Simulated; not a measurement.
# Optical spectrum of In2SeS (model structure), level by level

Aim: to see which settings the spectrum of In2SeS (model structure) depends on, and what each costs. The structure is a model built here, which may or may not match a known phase.

Program: an electronic-structure code. Level of theory: DFT, PBE, plane-wave PAW, default files, scalar-relativistic, independent-particle optical response without local fields. Results are calculated unless marked as measured.

Most raw output is cut from this account.

## (1) The starting structure

The cell holds 4 atoms: 2 In, 1 Se and 1 S. Its edges and angles: a = 4.013 Å, b = 4.013 Å, c = 33.950 Å, α = 90.0°, β = 90.0°, γ = 120.0°. All Ga replaced by In in a single layer of Ga2SeS. Vacuum lies along c. The height across the vacuum is the one that the program set for its solve, not the one typed.

## (2) Relaxation

The structure was built or cut out here, so it is relaxed before any spectrum is computed.

This step: DFT, PBE, plane-wave PAW, default files, scalar-relativistic, relaxation.

Input file input.yaml:

```yaml
crystal:
  lattice:
    - [4.01329065, 0.0, 0.0]
    - [-2.00664532, 3.47561166, 0.0]
    - [0.0, 0.0, 20.71316188]
  atoms:
    - { symbol: In, position: [0.66666667, 0.33333333, 0.56885741] }
    - { symbol: In, position: [0.66666667, 0.33333333, 0.44030186] }
    - { symbol: Se, position: [0.0, 0.0, 0.37749481] }
    - { symbol: S, position: [0.0, 0.0, 0.62250519] }
  periodic: [true, true, false]
kpoints:
  mp_grid: { grid: [8, 8, 1] }
scf:
  occupations: { method: fermi_dirac, width: 0.05 }
hamiltonian:
  xc: pbe
  pseudopotentials: { kind: paw }
output:
  forces: true
  stress: true
relax:
  f_tol: 0.02
  max_steps: 50
  cell: {}
```

Started as:

```sh
dft run input.yaml --threads 4 --pin off --max-ram 8192MiB --backend cpu --events-out ev --progress --plain --runs-dir out
```

It took 14 s on 4 threads of Intel Xeon 6975P-C (Granite Rapids), shared host; peak memory 0.82 GiB; 49 s of CPU time.

With the open boundary the program solves in a cell lengthened to 33.9 Å along the normal; volumes below are of that cell.

Relaxation path:

```tsv
step	energy less that of the first step (eV)	largest force component (eV/Å)	volume (Å³)
1	0.0000	0.9100	473.55
2	-0.0151	0.5830	471.89
3	-0.0722	0.2023	471.89
4	-0.0767	0.1080	471.17
5	-0.0771	0.0722	471.11
6	-0.0775	0.0051	471.02
7*	-0.0773	0.0051	471.02
```

Relaxation steps marked * repeat the geometry before them on a plane-wave basis chosen anew for their cell, so energy and pressure can jump there.

The run keeps the 6 symmetry operations that it works with, so distortions that break them were not tested.

```tsv
cell as run	before	after	change
a (Å)	4.013	4.003	-0.3 %
b (Å)	4.013	4.003	-0.3 %
```

The atoms that moved most (Å, along periodic axes as changes of fractional coordinates times the final cell, across vacuum about the mean position):

```tsv
atom	dx	dy	dz	length
Se3	0.000	0.000	-0.100	0.100
S4	0.000	0.000	0.100	0.100
In1	0.000	0.000	0.082	0.082
In2	0.000	0.000	-0.082	0.082
```

The relaxed structure:

```xyz
4
Lattice="4.0025 0.0000 0.0000 -2.0013 3.4663 0.0000 0.0000 0.0000 33.9499" Properties=species:S:1:pos:R:3
In    2.0013    1.1554   11.8647
In    2.0013    1.1554    9.0383
Se    0.0000    0.0000    7.7192
S     0.0000    0.0000   12.9939
```

The relaxation ends with a largest force component of 0.0051 eV/Å.

## (3) Spectrum

With the density converged, the vertical transitions are summed over the zone.

This step: DFT, PBE, plane-wave PAW, default files, scalar-relativistic, independent-particle optical response without local fields.

Input file input.yaml:

```yaml
crystal:
  lattice:
    - [4.0025180062, -2.9e-09, 0.0]
    - [-2.0012590006, 3.4662822739, 0.0]
    - [0.0, 0.0, 33.9498793264]
  atoms:
    - { symbol: In, position: [0.6666666667, 0.3333333333, 0.3494758456] }
    - { symbol: In, position: [0.6666666667, 0.3333333333, 0.2662244151] }
    - { symbol: Se, position: [0.0, 0.0, 0.2273701266] }
    - { symbol: S, position: [0.0, 0.0, 0.3827378343] }
  periodic: [true, true, false]
kpoints:
  mp_grid: { grid: [8, 8, 1] }
scf:
  occupations: { method: fixed }
hamiltonian:
  xc: pbe
  pseudopotentials: { kind: paw }
output:
  optics:
    e_range: [0, 20]
    de: 0.05
    sigma: 0.1
    nscf_kmesh: { grid: [15, 15, 1] }
    bands: { spectra_wanted_up_to: 20 }
```

Run time: 84 s. Hardware: 4 threads; peak memory 2.3 GiB; 5.3 min of CPU time.

Numbers from this step:

| Item | Value |
| --- | --- |
| static polarisability along x | 4.665 Å |
| onset (0.5 % absorbance, or the direct gap if higher) | 1.784 eV |
| strongest absorbance peak | 4.235 eV |
| peak absorbance | 24.33 % |
| least direct gap on the mesh | 1.590 eV |
| bands summed | 154 |
| spectra valid up to | 27.69 eV |
| program's estimate of the k-sum error in Im epsilon | 0.1 % |
| electrons in the f-sum | 27.06 |

The absorbance of the free sheet, E ∥ x or y by photon energy; read off at these points:

```tsv
photon energy (eV)	absorbance of the free sheet, E ∥ x or y (%)
1.50	6.0e-5
2.00	1.23
2.50	1.6
3.00	6.36
3.50	14.1
3.80	18.5
4.00	16.3
4.25	24.3
4.50	22.3
5.00	15.7
5.50	13.9
6.00	18.2
6.50	18.2
7.00	11.6
7.50	9.51
8.00	9.67
8.50	5.80
9.00	6.87
9.50	7.60
9.75	8.22
10.00	6.61
10.50	5.05
11.00	3.83
11.50	3.81
12.00	2.94
12.50	2.51
13.00	2.92
13.50	2.63
14.00	3.28
14.50	3.11
15.00	2.34
15.50	2.56
16.00	2.38
16.50	2.85
17.00	2.31
17.50	1.62
18.00	2.68
18.50	3.56
19.00	4.37
19.50	1.79
20.00	2.41
```

The most distinct maxima of the absorbance of the free sheet, E ∥ x or y lie at 4.25 and 6.05 eV, the highest at 4.25 eV. 

## (4) Coarser mesh, 6×6×1

A change of the response mesh tests the sum over the zone.

input.yaml, as its differences from that of step 3:

```diff
@@ -23,3 +23,3 @@
     sigma: 0.1
-    nscf_kmesh: { grid: [15, 15, 1] }
+    nscf_kmesh: { grid: [6, 6, 1] }
     bands: { spectra_wanted_up_to: 20 }
```

The job ended after 31 s (4 threads; peak memory 1.9 GiB).

Numbers from this step:

* static polarisability along x: 4.664 Å
* program's estimate of the k-sum error in Im epsilon: 0.15 %
* electrons in the f-sum: 27.10

The runs together. The absorbance of the free sheet by photon energy; read off at these points:

```tsv
photon energy (eV)	base run (%)	coarser mesh, 6×6×1 (%)
1.50	6.0e-5	6.2e-5
2.00	1.23	1.23
2.50	1.6	1.60
3.00	6.36	6.36
3.50	14.1	14.1
3.80	18.5	18.5
4.00	16.3	16.2
4.25	24.3	24.3
4.50	22.3	22.3
5.00	15.7	15.7
5.50	13.9	14.0
6.00	18.2	18.2
6.50	18.2	18.2
7.00	11.6	11.6
7.50	9.51	9.49
8.00	9.67	9.67
8.50	5.80	5.79
9.00	6.87	6.85
9.50	7.60	7.60
9.75	8.22	8.22
10.00	6.61	6.60
10.50	5.05	5.05
11.00	3.83	3.83
11.50	3.81	3.81
12.00	2.94	2.94
12.50	2.51	2.51
13.00	2.92	2.92
13.50	2.63	2.63
14.00	3.28	3.28
14.50	3.11	3.11
15.00	2.34	2.34
15.50	2.56	2.56
16.00	2.38	2.38
16.50	2.85	2.85
17.00	2.31	2.30
17.50	1.62	1.62
18.00	2.68	2.69
18.50	3.56	3.56
19.00	4.37	4.38
19.50	1.79	1.80
20.00	2.41	2.41
```

The static polarisability stays at 4.66 Å, the least direct gap stays at 1.59 eV, the onset stays at 1.78 eV and the strongest peak stays at 4.23 eV, in 37 % of the base run's time.

## (5) Biaxial strain, x -2.0 %, y -2.0 %

Deforming the cell changes overlaps and with them gaps and oscillator strengths.

input.yaml, as its differences from that of step 4:

```diff
@@ -2,4 +2,4 @@
   lattice:
-    - [4.0025180062, -2.9e-09, 0.0]
-    - [-2.0012590006, 3.4662822739, 0.0]
+    - [3.9224676461, -2.8e-09, 0.0]
+    - [-1.9612338206, 3.3969566285, 0.0]
     - [0.0, 0.0, 33.9498793264]
@@ -23,3 +23,3 @@
     sigma: 0.1
-    nscf_kmesh: { grid: [6, 6, 1] }
+    nscf_kmesh: { grid: [15, 15, 1] }
     bands: { spectra_wanted_up_to: 20 }
```

It took 79 s on 4 threads; peak memory 2.1 GiB; 5 min of CPU time.

Numbers from this step:

| Quantity | Value |
| --- | --- |
| static polarisability along x | 4.616 Å |
| onset (0.5 % absorbance, or the direct gap if higher) | 1.896 eV |
| strongest absorbance peak | 4.712 eV |
| peak absorbance | 24.03 % |
| least direct gap on the mesh | 1.836 eV |
| bands summed | 149 |
| spectra valid up to | 27.76 eV |
| program's estimate of the k-sum error in Im epsilon | 0.09 % |
| electrons in the f-sum | 27.05 |

The atoms keep their fractional positions in the strained cell; they aren't relaxed.

The absorbance of the free sheet has structure finer than the step of the table below, so its rows give means over 0.5 eV, whole bins alone (the curve runs from 0 to 20 eV). Peaks (eV: height): base run 4.25: 24.3, 6.05: 19.2; biaxial strain, x -2.0 %, y -2.0 % 3.60: 18.1, 3.95: 18.2, 4.70: 24.0, 6.10: 19.4.

The runs together. The absorbance of the free sheet by photon energy; means over each step:

```tsv
photon energy (eV)	base run (%)	biaxial strain, x -2.0 %, y -2.0 % (%)
1.0	0	0
1.5	0.0243	9.5e-4
2.0	1.06	0.763
2.5	1.78	1.15
3.0	6.16	5.59
3.5	13.1	12.9
4.0	19.0	15.8
4.5	21.4	22.2
5.0	15.8	18.6
5.5	13.7	14.6
6.0	16.4	16.9
6.5	17.6	18.7
7.0	12.6	14.9
7.5	9.75	10.2
8.0	9.47	10.1
8.5	6.38	7.22
9.0	7.17	6.69
9.5	7.82	8.46
10.0	6.60	7.66
10.5	4.97	5.14
11.0	4.22	4.80
11.5	3.67	3.98
12.0	2.98	3.01
12.5	2.66	2.81
13.0	2.85	2.84
13.5	2.82	2.64
14.0	3.24	3.13
14.5	2.83	3.01
15.0	2.42	2.42
15.5	2.54	2.49
16.0	2.39	2.41
16.5	2.84	2.91
17.0	2.34	2.61
17.5	1.76	1.97
18.0	2.60	2.50
18.5	3.49	3.37
19.0	3.93	3.63
19.5	2.03	2.74
```

The static polarisability goes from 4.66 to 4.62 Å, the least direct gap goes from 1.59 to 1.84 eV, the onset goes from 1.78 to 1.90 eV and the strongest peak goes from 4.23 to 4.71 eV, at about the same cost.

## (6) A changed input

In this try the input is made faulty on purpose, to show what that does.

input.yaml, as its differences from that of step 5:

```diff
@@ -2,4 +2,4 @@
   lattice:
-    - [3.9224676461, -2.8e-09, 0.0]
-    - [-1.9612338206, 3.3969566285, 0.0]
+    - [4.0025180062, -2.9e-09, 0.0]
+    - [-2.0012590006, 3.4662822739, 0.0]
     - [0.0, 0.0, 33.9498793264]
@@ -15,2 +15,3 @@
   occupations: { method: fixed }
+  max_iter: 60
 hamiltonian:
@@ -25 +26,2 @@
     bands: { spectra_wanted_up_to: 20 }
+    scissors: -20.0
```

The job ended after 3.1 min (4 threads; peak memory 5.8 GiB).

The run ended with an error after its SCF cycle had converged; no result of it is taken.

The program's message: “Error: optics analysis refused: output.optics.scissors = -20 eV cannot be applied: the least direct gap is 1.590296 eV, at k = (0.000000, 0.000000, 0.000000) in fractional coordinates (k-point 0, solv …”

The fault put into the input: a negative scissors shift larger than the direct gap (output.optics.scissors = -20.0).

The base run's input doesn't have this fault.

## (7) Functional r2SCAN

Against step 3, at the same geometry, the functional and the cutoff change.

One rung up from the GGA: a meta-GGA.

This step: DFT, r2SCAN, plane-wave PAW, default files, scalar-relativistic, independent-particle optical response without local fields.

input.yaml, as its differences from that of step 6:

```diff
@@ -15,5 +15,4 @@
   occupations: { method: fixed }
-  max_iter: 60
 hamiltonian:
-  xc: pbe
+  xc: r2scan
   pseudopotentials: { kind: paw }
@@ -26,2 +25 @@
     bands: { spectra_wanted_up_to: 20 }
-    scissors: -20.0
```

Total energies of two functionals don't compare. The cutoff isn't typed and follows the default for these files.

Run time: 2.4 min. Hardware: 4 threads; peak memory 3.3 GiB; 9.1 min of CPU time.

Read-outs, printed or worked out from the files:

| Item | Value |
| --- | --- |
| static polarisability along x | 4.007 Å |
| onset (0.5 % absorbance, or the direct gap if higher) | 2.223 eV |
| strongest absorbance peak | 4.657 eV |
| peak absorbance | 24.34 % |
| least direct gap on the mesh | 1.979 eV |
| bands summed | 151 |
| spectra valid up to | 28.34 eV |
| program's estimate of the k-sum error in Im epsilon | 0.1 % |
| electrons in the f-sum | 27.71 |

The absorbance of the free sheet has structure finer than the step of the table below, so its rows give means over 0.5 eV, whole bins alone (the curve runs from 0 to 20 eV). Peaks (eV: height): base run 4.25: 24.3, 6.05: 19.2; functional r2SCAN 3.85: 15.4, 4.65: 24.3, 6.55: 19.3.

The runs together. The absorbance of the free sheet by photon energy; means over each step:

```tsv
photon energy (eV)	base run (%)	functional r2SCAN (%)
1.0	0	0
1.5	0.0243	0
2.0	1.06	0.0854
2.5	1.78	1.09
3.0	6.16	2.56
3.5	13.1	8.15
4.0	19.0	13.5
4.5	21.4	19.7
5.0	15.8	20.9
5.5	13.7	16.0
6.0	16.4	12.9
6.5	17.6	16.7
7.0	12.6	17.6
7.5	9.75	13.3
8.0	9.47	10.1
8.5	6.38	9.80
9.0	7.17	6.62
9.5	7.82	7.29
10.0	6.60	8.26
10.5	4.97	7.42
11.0	4.22	5.22
11.5	3.67	4.54
12.0	2.98	4.29
12.5	2.66	3.15
13.0	2.85	2.98
13.5	2.82	3.04
14.0	3.24	2.94
14.5	2.83	3.31
15.0	2.42	3.13
15.5	2.54	2.77
16.0	2.39	2.68
16.5	2.84	2.42
17.0	2.34	2.67
17.5	1.76	2.91
18.0	2.60	2.15
18.5	3.49	1.90
19.0	3.93	2.83
19.5	2.03	3.65
```

The static polarisability goes from 4.66 to 4.01 Å, the least direct gap goes from 1.59 to 1.98 eV, the onset goes from 1.78 to 2.22 eV and the strongest peak goes from 4.23 to 4.66 eV, at 1.7 times the base run's time.

## (8) Sum at the mesh points, 13×13×1

How good is the plain sum over mesh points?

This step: DFT, PBE, plane-wave PAW, default files, scalar-relativistic, independent-particle optical response without local fields.

input.yaml, as its differences from that of step 7:

```diff
@@ -16,3 +16,3 @@
 hamiltonian:
-  xc: r2scan
+  xc: pbe
   pseudopotentials: { kind: paw }
@@ -23,3 +23,4 @@
     sigma: 0.1
-    nscf_kmesh: { grid: [15, 15, 1] }
+    nscf_kmesh: { grid: [13, 13, 1] }
+    kdotp_interpolation: "off"
     bands: { spectra_wanted_up_to: 20 }
```

Wall time 41 s (4 threads); peak memory 2.1 GiB.

Read-outs, printed or worked out from the files:

| Item | Value |
| --- | --- |
| static polarisability along x | 4.669 Å |
| least direct gap on the mesh | 1.590 eV |
| bands summed | 154 |
| spectra valid up to | 27.69 eV |
| electrons in the f-sum | 27.08 |

The sum runs over mesh points 0.14 Å⁻¹ apart with no interpolation, so peaks are partly noise of the mesh and static values carry its error.

The absorbance of the free sheet has structure finer than the step of the table below, so its rows give means over 0.5 eV, whole bins alone (the curve runs from 0 to 20 eV). Peaks (eV: height): base run 4.25: 24.3, 6.05: 19.2; sum at the mesh points, 13×13×1 3.60: 17.0, 4.15: 25.7, 4.45: 26.6, 5.35: 16.2, 6.50: 20.9, 7.20: 13.6, 8.10: 12.2.

The runs together. The absorbance of the free sheet by photon energy; means over each step:

```tsv
photon energy (eV)	base run (%)	sum at the mesh points, 13×13×1 (%)
1.0	0	0
1.5	0.0243	0.0907
2.0	1.06	1.09
2.5	1.78	1.50
3.0	6.16	6.25
3.5	13.1	13.6
4.0	19.0	18.8
4.5	21.4	20.3
5.0	15.8	16.0
5.5	13.7	13.4
6.0	16.4	16.6
6.5	17.6	17.7
7.0	12.6	12.9
7.5	9.75	9.25
8.0	9.47	10.3
8.5	6.38	5.65
9.0	7.17	7.25
9.5	7.82	7.76
10.0	6.60	6.76
10.5	4.97	4.89
11.0	4.22	4.28
11.5	3.67	3.55
12.0	2.98	3.12
12.5	2.66	2.50
13.0	2.85	3.00
13.5	2.82	2.64
14.0	3.24	3.35
14.5	2.83	2.81
15.0	2.42	2.50
15.5	2.54	2.48
16.0	2.39	2.38
16.5	2.84	2.84
17.0	2.34	2.28
17.5	1.76	1.81
18.0	2.60	2.71
18.5	3.49	3.40
19.0	3.93	3.94
19.5	2.03	1.99
```

The static polarisability hardly moves (4.665 to 4.669 Å) and the least direct gap stays at 1.59 eV, in 48 % of the base run's time.

## (9) Runs side by side

Missteps, static runs and runs along another axis are left out of this table.

Times are for 4 threads of Intel Xeon 6975P-C (Granite Rapids), shared host. The series side by side:

```tsv
no.	run	static polarisability along x (Å)	least direct gap on the mesh (eV)	time	memory (GiB)
1	spectrum	4.665	1.590	84 s	2.3
2	coarser mesh, 6×6×1	4.664	1.590	31 s	1.9
3	biaxial strain, x -2.0 %, y -2.0 %	4.616	1.836	79 s	2.1
4	functional r2SCAN	4.007	1.979	2.4 min	3.3
5	sum at the mesh points, 13×13×1 (k not converged)	4.669	1.590	41 s	2.1
```

## (10) Results

| Item | Value |
| --- | --- |
| static polarisability along x | 4.66 Å |
| onset (0.5 % absorbance, or the direct gap if higher) | 1.78 eV |
| strongest absorbance peak | 4.23 eV |
| peak absorbance | 24.3 % |

The static polarisability, missteps apart, moves most in “functional r2SCAN” (-14 %) and “biaxial strain, x -2.0 %, y -2.0 %” (-1 %). It changes by under 1 % in “sum at the mesh points, 13×13×1” and “coarser mesh, 6×6×1”. In the base run the highest peak of the absorbance is 24.3 % of normally incident light, at 4.23 eV (E ∥ x, up to 20 eV). Across the runs of step 9 the static polarisability along x runs from 4.01 Å (functional r2SCAN) to 4.67 Å (sum at the mesh points, 13×13×1 (k not converged)), while the wall time spans a factor of 4.6. Excitons and phonon-assisted transitions are missing, and so are local fields; PBE gaps are as a rule too small, which pulls the onset down and the polarisability up. In the base run ε includes the program's bounded estimate of what the bands above those summed add. Spin-orbit coupling is left out although heavy atoms are present. In the base run the cell is 33.9 Å high, and the in-plane polarisability is (ε − 1) times that height over 4π; a run in another cell uses its own height.

[Logs are printed without paths, hosts, clocks, repeated set-up lines and the standing remarks that a program may print on its own settings, such as how far it seeks lower states.]

[Hosts, paths, dates, database ids (printed as entryN), source tags and the programs' standing remarks are cut or masked in the printed files.]
